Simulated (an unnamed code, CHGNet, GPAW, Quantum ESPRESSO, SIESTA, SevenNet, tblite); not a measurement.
# Cu3Au-type CuAu3, size series (48 atoms) in SIESTA, part 2 of 2

Aim: run Cu3Au-type CuAu3, size series (48 atoms) in SIESTA and see how near its forces come to a plane-wave reference.

Program: SIESTA 5.4.2; the method stands at each step. Banners, paths, timers and routine set-up lines are dropped from the logs unmarked, and long logs keep their key lines alone; longer cuts are marked. The potentials were converted by us to PSML.

So far. Step 4 (PBE, TZP, shift 0.01 Ry, mesh 500 Ry): Against the first run (19 %), the force difference from the reference is 16 %, with 1200 basis functions against 912: the larger basis brings the forces nearer, though not the pressure. Step 4 (PBE, TZP, shift 0.01 Ry, mesh 500 Ry): The run ends at a pressure of 10.20 GPa, with forces up to 5.1 eV/Å.

In doubt: a PseudoDojo file used here is known to give poor structures and forces (steps 2, 3, 4, 5), which bears on pressures, cells, forces and phonons.

## (5) PBE, SZP, shift 0.01 Ry, mesh 500 Ry

Method: Kohn-Sham DFT, PBE, PseudoDojo 0.4.1 norm-conserving pseudopotentials (converted to PSML), numerical atomic orbitals (SZP), diagonalisation.

Input file input.fdf:

```
SystemLabel cell
NumberOfAtoms 48
NumberOfSpecies 2
%block ChemicalSpeciesLabel
  1 29 Cu
  2 79 Au
%endblock ChemicalSpeciesLabel
LatticeConstant 1.0 Ang
%block LatticeVectors
  7.96000 0.00000 0.00000
  0.00000 7.96000 0.00000
  0.00000 0.00000 11.94000
%endblock LatticeVectors
PAO.BasisSize SZP
PAO.EnergyShift 0.01 Ry
XC.Functional GGA
XC.Authors PBE
MeshCutoff 500 Ry
%block kgrid_Monkhorst_Pack
  1 0 0 0.0
  0 1 0 0.0
  0 0 1 0.0
%endblock kgrid_Monkhorst_Pack
SolutionMethod diagon
OccupationFunction FD
ElectronicTemperature 580 K
SCF.Mixer.Method Pulay
SCF.Mixer.Weight 0.05
SCF.Mixer.History 8
SCF.Mix Hamiltonian
MaxSCFIterations 300
SCF.DM.Tolerance 1e-04
SCF.H.Tolerance 1.0e-3 eV
WriteForces T
Write.HirshfeldPop T
Write.VoronoiPop T
Write.DM F
Write.H F
XML.Write F
AtomicCoordinatesFormat Fractional
%block AtomicCoordinatesAndAtomicSpecies
[... 48 atom lines left out: the same atoms as in the first run ...]
%endblock AtomicCoordinatesAndAtomicSpecies
```

Command:

```sh
OMP_NUM_THREADS=1 mpirun -np 2 siesta < input.fdf > output.txt
```

What it wrote:

```text
Version         : 5.4.2
reinit: System Name:
reinit: System Label: cell
initatom: Reading input for the pseudopotentials and atomic orbitals ----------
Species number:   1 Atomic number:   29 Label: Cu
Species number:   2 Atomic number:   79 Label: Au
Ground state valence configuration (from tables):   4s01  4p00  3d10  4f00
[... lines left out ...]
        iscf     Eharris(eV)        E_KS(eV)     FreeEng(eV)     dDmax    Ef(eV) dHmax(eV)
[... lines left out ...]
SCF Convergence by DM+H criterion
[... lines left out ...]
SCF cycle converged after 24 iterations
[... lines left out ...]
   Max    4.413263
[... lines left out ...]
   Max    4.413263    constrained
Stress tensor Voigt[x,y,z,yz,xz,xy] (kbar):      -29.65      -26.43       -6.47       -2.82        1.95        6.37
[... lines left out ...]
siesta: FreeEng =   -207008.455994
[... lines left out ...]
siesta:         Fermi =      -1.506433
[... lines left out ...]
siesta:           0.01301419         -0.00539058  eV/Ang**3
siesta:          20.85103762         -8.63665426  kBar
    Orbital volume contribution        =          22.219991 eV
    (Free)E + p_basis*V_orbitals       =     -206986.236003 eV
    (Free)Eharris+ p_basis*V_orbitals  =     -206986.236033 eV
Hirshfeld Atomic Populations:
Atom #   charge [q] valence [e]  Species
     1     0.085959   18.914041  Cu
     2    -0.018959   19.018959  Au
     3    -0.019480   19.019480  Au
     4    -0.041758   19.041758  Au
     5     0.091368   18.908632  Cu
[...]
9     0.087671   18.912329  Cu
[...]
--------------------
 Total    -0.000048
Voronoi Atomic Populations:
Atom #   charge [q] valence [e]  Species
[...]
41    -0.082921   19.082921  Cu
[...]
45    -0.080251   19.080251  Cu
[...]
47     0.046579   18.953421  Au
    48    -0.002327   19.002327  Au
--------------------
 Total    -0.000048
```

Hardware: 2 MPI ranks of Arm Neoverse V1, shared host.

Compared with the plane-wave run:

```
r.m.s. force component                  : 1.161 eV/Å
r.m.s. difference of force components   : 124.7 meV/Å
longest difference of force vectors     : 587 meV/Å
force difference over r.m.s. force      : 11.89 %
slope of forces against the reference's : 1.106
correlation of force components         : 0.9988
pressure                                : 2.085 GPa
pressure difference                     : -10.15 GPa
```

This is a coarse setting, run to see what it loses.

Against the first run (19 %), the force difference from the reference is 12 %, with 624 basis functions against 912: size alone doesn't set the difference here.

## (6) All runs compared

Differences are against the plane-wave reference, forces as r.m.s. over components; share is that over the reference's r.m.s. force, slope the least-squares factor from reference forces to these. Total energies of different programs have different zeros and aren't compared.

```
                                                 run  Δ force, r.m.s. (meV/Å)  share (%)  slope  Δ pressure (GPa)  cores
                                           reference                        -          -      -                 -      4
         SIESTA PBE, DZP, shift 0.01 Ry, mesh 500 Ry                      198       18.9  1.183            -0.907      2
         SIESTA PBE, DZP, shift 0.01 Ry, mesh 200 Ry                      197       18.8  1.182            -0.869      2
         SIESTA PBE, TZP, shift 0.01 Ry, mesh 500 Ry                      168       16.0  1.152             -2.03      4
SIESTA PBE, SZP, shift 0.01 Ry, mesh 500 Ry (coarse)                      125       11.9  1.106             -10.1      2
```

Rows marked coarse were listed beforehand as settings not expected to be converged; some can still land near the reference.

Mean charges by element (e), by run and scheme:

```
                                        run     scheme     Cu     Au
SIESTA PBE, DZP, shift 0.01 Ry, mesh 500 Ry  Hirshfeld  +0.09  -0.03
SIESTA PBE, DZP, shift 0.01 Ry, mesh 200 Ry  Hirshfeld  +0.09  -0.03
SIESTA PBE, TZP, shift 0.01 Ry, mesh 500 Ry  Hirshfeld  +0.09  -0.03
```

Within one program, basis, potentials and functional, energies share a zero. Each run against its twin at the usual cutoff or grid and solver:

```
                                        run                             twin  Δ energy (meV/atom)  Δ force, r.m.s. (meV/Å)
SIESTA PBE, DZP, shift 0.01 Ry, mesh 200 Ry  DZP, shift 0.01 Ry, mesh 500 Ry                -2.10                     7.59
```

## (7) Summary of results

```json
{
  "nearest in forces": "SIESTA PBE, SZP, shift 0.01 Ry, mesh 500 Ry (coarse), 12 %"
}
```

In words: The PBE runs in local orbitals, coarse settings apart, differ by 16 % (SIESTA PBE, TZP, shift 0.01 Ry, mesh 500 Ry) to 19 % (SIESTA PBE, DZP, shift 0.01 Ry, mesh 500 Ry); basis, grid and potentials can all enter. Runs with settings chosen to be coarse differ by 12 % (SIESTA PBE, SZP, shift 0.01 Ry, mesh 500 Ry), their programs' other errors included. Of the electronic-structure runs, SIESTA PBE, SZP, shift 0.01 Ry, mesh 500 Ry comes nearest, at 12 %; its pressure misses by -10.1 GPa. SIESTA PBE, SZP, shift 0.01 Ry, mesh 500 Ry lies nearer than a larger basis of the same program, likely by a cancellation of errors. SIESTA PBE, DZP, shift 0.01 Ry, mesh 500 Ry stiffens the forces by a factor of 1.18 while following their directions (correlation 0.999); the slopes of the 4 SIESTA runs lie between 1.11 and 1.18. In pressure, SIESTA PBE, SZP, shift 0.01 Ry, mesh 500 Ry misses by -10.1 GPa, at the same functional. The mean charges agree among these rows within 0.01 e. The potentials hold different valence shells: 816 electrons in the reference, 912 in SIESTA; this bears on differences. The reference's pressure holds the uncorrected Pulay stress of its 60 Ry basis, so small pressure differences, and their order, may be the reference's own error. A potential file of the SIESTA runs is in doubt, which bears on their forces and pressure. The reference's pressure of 12 GPa belongs to a cell and atoms that aren't relaxed at this level. The electronic-structure runs sample only Γ, in a cell whose shortest periodic width is 8 Å, which is coarse for a cell with partly filled levels. Spin–orbit coupling is left out, which matters for the levels of the heavy elements.

[Also dropped from logs without a mark: logging warnings of Python, and SIESTA's first energy breakdown and zero terms.]

[Logs are printed without paths, hosts, clocks, repeated set-up lines and the standing remarks that a program may print on its own settings, such as how far it seeks lower states.]

[Hosts, paths, dates, database ids (printed as entryN), source tags and the programs' standing remarks are cut or masked in the printed files.]

[This study's Quantum ESPRESSO runs used version 7.5.]
